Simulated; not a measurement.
**V_C (site 1) (+2) in a 108-atom cell of SiC (P6_3mc)**

Wanted: the geometry of V_C (site 1) at charge +2 in SiC (P6_3mc), and the states that it brings. We take a cell of 108 host atoms with 1 C taken out.

Program: an electronic-structure code. Level of theory: plane-wave PAW DFT, r2SCAN; relaxation and single points of a defect supercell at fixed charge in a uniform background. Results are calculated unless marked as measured.

## 1. The structure

The cell holds 107 atoms: 54 Si and 53 C. Cell: a = 8.959 Å, b = 8.959 Å, c = 14.655 Å, α = 90.0°, β = 90.0°, γ = 120.0°. It derives from SiC (space group P6_3mc). Nearest the centre at fractional (0.556, 0.444, 0.542): Si88 at 1.83 Å, Si53 at 1.83 Å, Si100 at 1.83 Å, Si51 at 1.83 Å, C47 at 2.99 Å, C94 at 2.99 Å, C11 at 2.99 Å, C106 at 2.99 Å. The cell carries charge +2.

Screening for the image-charge correction: ε∞ = (7.09, 7.09, 7.35), ε0 = (10.43, 10.43, 10.95), computed on the host (DFPT, PBEsol, on the r2SCAN cell), and a cell off the functional's own equilibrium shifts the ionic part.

The relaxed host is scaled by −3.0 % along all axes; the dielectric constants are those of the unstrained host.

The cell's shortest repeat is 9.0 Å.

## 2. Relaxing the atoms, r2SCAN

Random displacements of about 0.05 Å break the site symmetry at the start, so that the relaxation can reach a distorted minimum if there is one. Forces are taken at one point at (¼, ¼, ¼). The cell holds 2 electrons fewer than the neutral one, with a uniform background that keeps it neutral on the whole.

Input file qp2.relax/input.yaml:

```yaml
crystal:
  lattice:
    - [2.98630503, 0.0, 0.0]
    - [-1.49315251, 2.58621602, 0.0]
    - [0.0, 0.0, 14.65462847]
  atoms:
    - { symbol: Si, position: [0.33333333, 0.66666667, 0.8329854] }
    - { symbol: Si, position: [0.66666667, 0.33333333, 0.3329854] }
    - { symbol: Si, position: [0.66666667, 0.33333333, 0.66650102] }
    - { symbol: Si, position: [0.33333333, 0.66666667, 0.16650102] }
    - { symbol: Si, position: [0.0, 0.0, 0.49972248] }
    - { symbol: Si, position: [0.0, 0.0, 0.99972248] }
    - { symbol: C, position: [0.0, 0.0, 0.87436694] }
    - { symbol: C, position: [0.0, 0.0, 0.37436694] }
    - { symbol: C, position: [0.33333333, 0.66666667, 0.70799668] }
    - { symbol: C, position: [0.66666667, 0.33333333, 0.20799668] }
    - { symbol: C, position: [0.66666667, 0.33333333, 0.54152848] }
    - { symbol: C, position: [0.33333333, 0.66666667, 0.04152848] }
  supercell: [3, 3, 1]
  defects: [{ vacancy: 58 }]
total_charge: 2
basis:
  ecutwfc: 500
  xc_grid: 2
hamiltonian:
  xc: r2scan
  pseudopotentials: { kind: paw, paw: { folder: soft_1 } }
kpoints:
  mp_grid: { grid: [1, 1, 1], shift: [0.25, 0.25, 0.25] }
scf:
  occupations: { method: fixed }
  max_iter: 100
output:
  forces: true
  charged_corrections:
    epsilon: [7.09, 7.09, 7.35]
    static_epsilon: [10.43, 10.43, 10.95]
relax:
  f_tol: 0.02
  max_steps: 80
  random_displacement: { amplitude: 0.05, seed: 5890 }
checkpoint:
  write: "../qp2.relax.run"
  compress: false
  write_wavefunctions: true
  write_every: 100000
```

On the command line:

```sh
$ dft run input.yaml --threads 8 --pin off --max-ram 15073MiB --backend cpu --events-out ev --progress --plain --runs-dir out
```

Numbers of over 12 decimals in the logs are rounded to 6 here.

The log of the run:

```text
[... repeated set-up lines and file paths are left out, and long positions are rounded to six places ...]
Engine: dft, aarch64-unknown-linux-gnu
Pseudopotentials: kind: paw
Pseudopotential: Si, paw, valence charge 4, recommended cutoff 500 eV (meta_gga), soft_1/Si.paw
Pseudopotential: C, paw, valence charge 4, recommended cutoff 500 eV (meta_gga), soft_1/C.paw
Functional definition: r2SCAN
  parameter k0 = 0.174
  parameter k1 = 0.065
  parameter a1 = 4.9479
  exchange = r2scan_x(k0 = k0, k1 = k1, a1 = a1)
  correlation = r2scan_c
Crystal: 107 atoms, lattice volume = 1018.630 Å³
Basis set: ecut = 500 eV, 25889 PW (Γ), exchange–correlation on 144×144×216 points (8 copies of the dense FFT grid, shifted against one another)
Bands: 320, of which v1, the nominal top of the filled ones, is band 213 counted from 1 (212 counted from 0)
Symmetry: 1 space group operations
k-points: 1
Non-local potential: Si, projectors of the file, l = 0: 2, l = 1: 2, l = 2: 1
Non-local potential: C, projectors of the file, l = 0: 2, l = 1: 2, l = 2: 1
PAW form: soft (Blöchl's): semilocal exchange-correlation on the pseudo side does not see the compensation charge
PAW frozen core: Si, regenerated for the run's functional (the file was generated under x = pbe(κ = 0.804, μ = 0.219515), c = pbe(β = 0.066725))
PAW frozen core: C, regenerated for the run's functional (the file was generated under x = pbe(κ = 0.804, μ = 0.219515), c = pbe(β = 0.066725))
PAW one-centre angular grid: Si, 302 points (default); XC on 160 Gauss nodes
PAW one-centre angular grid: C, 302 points (default); XC on 219 of its mesh's 2255 points in the sphere
Initial density: superposition of atomic densities (chi_scale 0.1, normalization cell, long waves kept (reshape's long-wave potential 0.15 eV rms))
Initial wavefunctions: pseudopotential atomic-orbital guess
Functional: x = r2scan, c = r2scan; τ floored in thin density (d = 2e-4 eV/Å³)
SCF iter   1: F=—  HF=-47964.835868 eV  |F-HF|=—  |Δ(HF+E_count)|=         —  Δρ=1.53e-1  dr2=2.88e2  dr2_τ=3.36e1  ethr=3.10e-3  ⟨swp⟩=5.0  Hψ=1100  notcnv=0  defer=104
preconditioner: auto → Resta (q_TF=auto, 2.359 Å⁻¹)  ε∞=3.8  [insulator: Δε(μ)=3.534 eV  Ē_g=14.448 eV  n_scr=244 (ndim 8)  ℏωp=24.0 eV  f_vac=0.000  ε∞_Penn≈3.8]
SCF iter   2: F=—  HF=-47890.709925 eV  |F-HF|=—  |Δ(HF+E_count)|=    7.41e1  Δρ=5.50e-2  dr2=2.96e1  dr2_τ=3.25e0  ethr=3.10e-3  ⟨swp⟩=4.0  Hψ=682  notcnv=0  defer=104
SCF iter   3: F=—  HF=-47891.434116 eV  |F-HF|=—  |Δ(HF+E_count)|=   7.24e-1  Δρ=1.95e-2  dr2=2.53e0  dr2_τ=9.19e-2  ethr=3.10e-3  ⟨swp⟩=3.0  Hψ=432  notcnv=0  defer=104
SCF iter   4: F=—  HF=-47891.998080 eV  |F-HF|=—  |Δ(HF+E_count)|=   5.64e-1  Δρ=2.12e-3  dr2=7.35e-2  dr2_τ=3.83e-3  ethr=5.93e-4  ⟨swp⟩=4.0  Hψ=438  notcnv=0  defer=105
SCF iter   5: F=—  HF=-47891.990993 eV  |F-HF|=—  |Δ(HF+E_count)|=   7.09e-3  Δρ=6.03e-4  dr2=8.28e-3  dr2_τ=2.20e-4  ethr=1.72e-5  ⟨swp⟩=4.0  Hψ=387  notcnv=0  defer=105
SCF iter   6: F=—  HF=-47891.991098 eV  |F-HF|=—  |Δ(HF+E_count)|=   1.04e-4  Δρ=1.74e-4  dr2=2.97e-4  dr2_τ=2.46e-5  ethr=1.94e-6  ⟨swp⟩=3.0  Hψ=394  notcnv=0  defer=105
SCF iter   7: F=—  HF=-47891.991185 eV  |F-HF|=—  |Δ(HF+E_count)|=   8.72e-5  Δρ=5.54e-5  dr2=5.22e-5  dr2_τ=3.00e-6  ethr=6.98e-8  ⟨swp⟩=3.0  Hψ=535  notcnv=0  defer=105
SCF iter   8: F=-47891.991183 eV  HF=-47891.991183 eV  |F-HF|=1.29e-7  |Δ(HF+E_count)|=   1.60e-6  Δρ=1.10e-5  dr2=1.26e-6  dr2_τ=1.06e-7  ethr=2.35e-9  ⟨swp⟩=5.0  Hψ=923  notcnv=0
SCF 1 converged in 8 iterations: F = -47891.991183 eV  dr2 = 1.26e-6
  greatest PAW one-centre occupation: 0.683 electrons in one spin orbital (limit 2), on the C atom at site 55 (counted from 0), in its partial waves of l = 0
relax step   1: F+E_penalty+E_count = -47891.99118330 eV  Δ(F+E_penalty+E_count) = +0.000e0 eV  max|allowed force component| = 2.562e0 eV/Å  Δτ_max = 0.0000 Å  (8 SCF iters, dr2 threshold 1.00e-5 eV, accepted)
[... the SCF cycles and remarks between the steps are left out from here to the last step ...]
relax step   2: F+E_penalty+E_count = -47895.59777427 eV  Δ(F+E_penalty+E_count) = -3.607e0 eV  max|allowed force component| = 1.475e0 eV/Å  Δτ_max = 0.0960 Å  (6 SCF iters, dr2 threshold 1.00e-4 eV, accepted)
relax step   3: F+E_penalty+E_count = -47896.84666207 eV  Δ(F+E_penalty+E_count) = -1.249e0 eV  max|allowed force component| = 1.959e-1 eV/Å  Δτ_max = 0.0484 Å  (6 SCF iters, dr2 threshold 1.00e-4 eV, accepted)
relax step   4: F+E_penalty+E_count = -47896.85316891 eV  Δ(F+E_penalty+E_count) = -6.507e-3 eV  max|allowed force component| = 1.918e-1 eV/Å  Δτ_max = 0.0250 Å  (5 SCF iters, dr2 threshold 2.40e-6 eV, accepted)
relax step   5: F+E_penalty+E_count = -47896.85828778 eV  Δ(F+E_penalty+E_count) = -5.119e-3 eV  max|allowed force component| = 1.523e-2 eV/Å  Δτ_max = 0.0094 Å  (5 SCF iters, dr2 threshold 2.30e-6 eV, accepted)
iter 1 solved again at ethr=4.40e-11 eV; its pass at ethr=3.10e-3 eV (dr2=1.87e-7 eV) is discarded
SCF iter   1: F=—  HF=-47896.858288 eV  |F-HF|=—  |Δ(HF+E_count)|=         —  Δρ=3.96e-6  dr2=1.87e-7  dr2_τ=2.99e-8  ethr=4.40e-11  ⟨swp⟩=1.0  Hψ=722  notcnv=0  defer=105
SCF iter   2: F=-47896.858288 eV  HF=-47896.858288 eV  |F-HF|=1.32e-8  |Δ(HF+E_count)|=   1.01e-8  Δρ=1.64e-6  dr2=2.10e-8  dr2_τ=2.06e-9  ethr=2.35e-11  ⟨swp⟩=3.0  Hψ=918  notcnv=0
SCF 6 converged in 2 iterations: F = -47896.858288 eV  dr2 = 2.10e-8
relax step   6: F+E_penalty+E_count = -47896.85828786 eV  Δ(F+E_penalty+E_count) = -8.436e-8 eV  max|allowed force component| = 1.522e-2 eV/Å  Δτ_max = 0.0000 Å  (2 SCF iters, accepted)
NSCF: frozen V_eff on 1 k-points
the band table was solved once a step of the walk had ended and its energy, with any forces and stress, was formed, with the checks that follow a solve (1745 applications of the Hamiltonian). They found nothing against the state; [...]
iter 1 solved again at ethr=4.93e-12 eV; its pass at ethr=3.10e-3 eV (dr2=2.10e-8 eV) is discarded
SCF iter   1: F=—  HF=-47896.858288 eV  |F-HF|=—  |Δ(HF+E_count)|=         —  Δρ=1.65e-6  dr2=2.10e-8  dr2_τ=2.04e-9  ethr=4.93e-12  ⟨swp⟩=1.0  Hψ=888  notcnv=0
SCF iter   2: F=-47896.858288 eV  HF=-47896.858288 eV  |F-HF|=6.78e-9  |Δ(HF+E_count)|=   1.03e-8  Δρ=9.86e-7  dr2=6.98e-9  dr2_τ=1.96e-10  ethr=4.93e-12  ⟨swp⟩=3.0  Hψ=698  notcnv=0
SCF 7 converged in 2 iterations: F = -47896.858288 eV  dr2 = 6.98e-9
NSCF: frozen V_eff on 1 k-points
the band table was solved once a step of the walk had ended and its energy, with any forces and stress, was formed, with the checks that follow a solve (1047 applications of the Hamiltonian). They found nothing against the state; [...]
SCF converged after 2 iterations
Free energy (F): -47896.858288 eV
Harris-Foulkes:  -47896.858288 eV  (|F-HF|=6.78e-9)
Internal energy: -47896.858288 eV  (E = F + TS)
E sigma→0 (E₀):  -47896.858288 eV
Fermi energy:    10.251936 eV
--- Per-component energies (eV) ---
  E_band       = 1716.557836
  E_kinetic    = 7350.676024
  E_local      = -4946.455688  (includes V_loc(G=0)·N_el)
  E_nonlocal   = 2408.149735
  E_hartree    = 1757.974272
  E_xc         = -5498.498643
  E_vxc        = -6389.376828  (∫ρ·V_xc dr)
  E_paw        = -33392.735919  (= ΣΔE_a)
  E_vpaw       = -517.914514  (= ΣTr[D̂ρ^β])
  E_aug_tail   = 0.000762  (compensation charges beyond the density's cutoff)
  E_vtau       = 295.529548  (kinetic-family band-sum trace: ∫τ·v_τ [+ j·A + Jᵃ·Aᵃ] dr)
  E_ewald      = -15570.528428
  E_core_change = -5.440403  (= ΣΔE_core)
  E_smearing   = -0.000000  (= −TS)
  E_closure    = 0.000000  (closes the sum)
  E_deformation_potential = 39.382561  (in the stress; not in F)
  Σ components = -47896.858288   (vs F -47896.858288, Δ=0.00e0)
--- Forces (eV/Å), atoms counted from 1 ---
  atom   1  Si     0.00064433    -0.00105350    -0.00630366
  atom   2  Si    -0.00245741    -0.00501522     0.00490876
  [... 8 atoms left out ...]
  atom  11  C     -0.00399569    -0.00149147    -0.00145290
  [... 11 atoms left out ...]
  atom  23  C      0.00516672     0.00202234     0.00436440
  [... 23 atoms left out ...]
  atom  47  C     -0.00832339     0.00068504    -0.00257087
  [... 3 atoms left out ...]
  atom  51  Si     0.00072955     0.00054804    -0.00011894
  [... 1 atom left out ...]
  atom  53  Si    -0.01122357     0.00263043    -0.00854429
  [... 16 atoms left out ...]
  atom  70  C     -0.00648424     0.00630412     0.00234750
  [... 17 atoms left out ...]
  atom  88  Si     0.00963940    -0.00571258    -0.00080145
  [... 5 atoms left out ...]
  atom  94  C     -0.00363621    -0.00249588     0.00343129
  [... 5 atoms left out ...]
  atom 100  Si     0.00064338    -0.00791900     0.01137023
  [... 5 atoms left out ...]
  atom 106  C     -0.00069927     0.00157052     0.00203989
  [... 1 atom left out ...]
  max |Σ_I F_I| component: 5.06e-2 eV/Å
--- Charged-cell corrections in eV (Makov–Payne, q = +2.000 e, ε = [10.430, 10.430, 10.950]) ---
  F (periodic)     = -47896.858288  (uncorrected; the corrections below are reported, never added to it)
  E_corr1          = +0.686692  (monopole, q²α_M/2ε̄L, of the cell on which ε is isotropic)
  F Makov-Payne    = -47896.171596  (F + E_corr1; no measured alignment; for a localised charge, not one spread in a band: unchecked)
  no potential alignment in this run, which stands beside a crystal: run the host's input off dft write-host-input, and read the two finished runs by dft place-levels (neither reads a slab, a wire or a sheet, whose cell leaves a vacuum)
--- Band table (eV) ---
  k-point 0: bands = ["-6.0496", "-5.6756", "-5.5584", "-5.4939", [... 312 left out ...] "19.8919", "19.9316", "19.9500", "20.0084"]
--- Relaxed structure (6 steps of the walk, 6 accepted, 0 SCFs on fresh bases) ---
  F+E_penalty+E_count = -47896.85828786 eV   max|allowed force component| = 1.522e-2 eV/Å
  atoms:
    - { symbol: Si, position: [0.111064, 0.221178, 0.833943] }
    - { symbol: Si, position: [0.221755, 0.109748, 0.332629] }
    [... 8 atoms left out ...]
    - { symbol: C, position: [0.224130, 0.112606, 0.542186] }
    [... 11 atoms left out ...]
    - { symbol: C, position: [0.225123, 0.446128, 0.542603] }
    [... 23 atoms left out ...]
    - { symbol: C, position: [0.553851, 0.111959, 0.542461] }
    [... 3 atoms left out ...]
    - { symbol: Si, position: [0.555815, 0.443745, 0.672277] }
    [... 1 atom left out ...]
    - { symbol: Si, position: [0.326430, 0.330028, 0.498211] }
    [... 16 atoms left out ...]
    - { symbol: C, position: [0.553747, 0.774835, 0.542585] }
    [... 17 atoms left out ...]
    - { symbol: Si, position: [0.669144, 0.330793, 0.498616] }
    [... 5 atoms left out ...]
    - { symbol: C, position: [0.888014, 0.446116, 0.542466] }
    [... 5 atoms left out ...]
    - { symbol: Si, position: [0.669921, 0.673844, 0.498042] }
    [... 5 atoms left out ...]
    - { symbol: C, position: [0.887252, 0.775793, 0.542158] }
    [... 1 atom left out ...]
```

Wall time 73 s (8 threads of Arm Neoverse V2, shared host); peak memory 2.8 GiB.

Relaxation path:

| step | energy less that of the first step (eV) | largest force component (eV/Å) |
| --- | --- | --- |
| 1 | 0.0000 | 2.5621 |
| 2 | -3.6066 | 1.4753 |
| 3 | -4.8555 | 0.1959 |
| 4 | -4.8620 | 0.1918 |
| 5 | -4.8671 | 0.0152 |
| 6 | -4.8671 | 0.0152 |

The atoms that moved most (Å, from the sites as typed, ahead of the random displacement, the mean shift of all atoms taken out):

| atom | dx | dy | dz | length |
| --- | --- | --- | --- | --- |
| Si51 | 0.003 | -0.003 | 0.082 | 0.082 |
| Si100 | -0.005 | 0.058 | -0.027 | 0.064 |
| Si53 | -0.049 | -0.023 | -0.025 | 0.060 |
| Si88 | 0.031 | -0.017 | -0.019 | 0.040 |
| Si50 | -0.003 | 0.001 | -0.030 | 0.030 |
| C92 | 0.004 | 0.002 | -0.028 | 0.029 |
| C45 | 0.000 | -0.006 | -0.028 | 0.029 |
| C91 | -0.020 | 0.013 | 0.014 | 0.027 |

The largest force component ends at 0.0152 eV/Å, within the tolerance of 0.02 eV/Å. The energy fell by 4.87 eV, counted from the randomly displaced start.

Neighbours of the ideal centre at the end:

| atom | distance (Å) |
| --- | --- |
| Si88 | 1.872 |
| Si53 | 1.888 |
| Si100 | 1.890 |
| Si51 | 1.916 |
| C57 | 2.965 |
| C23 | 2.968 |
| C70 | 2.968 |
| C92 | 2.970 |
| C106 | 2.970 |
| C91 | 2.971 |
| C94 | 2.971 |
| C11 | 2.971 |
| C47 | 2.971 |
| C45 | 2.972 |
| C103 | 2.975 |
| C56 | 2.975 |

[end of part 1 of 2]

[Logs are printed without paths, hosts, clocks, repeated set-up lines and the standing remarks that a program may print on its own settings, such as how far it seeks lower states.]

[Hosts, paths, dates, database ids (printed as entryN), source tags and the programs' standing remarks are cut or masked in the printed files.]

[A defect's name tells the site on which it was built; relaxed atoms can leave that site.]

[For some hosts the program warned that the k-mesh of the response run may be too coarse for force constants and the static dielectric constant; such warnings are not shown here.]
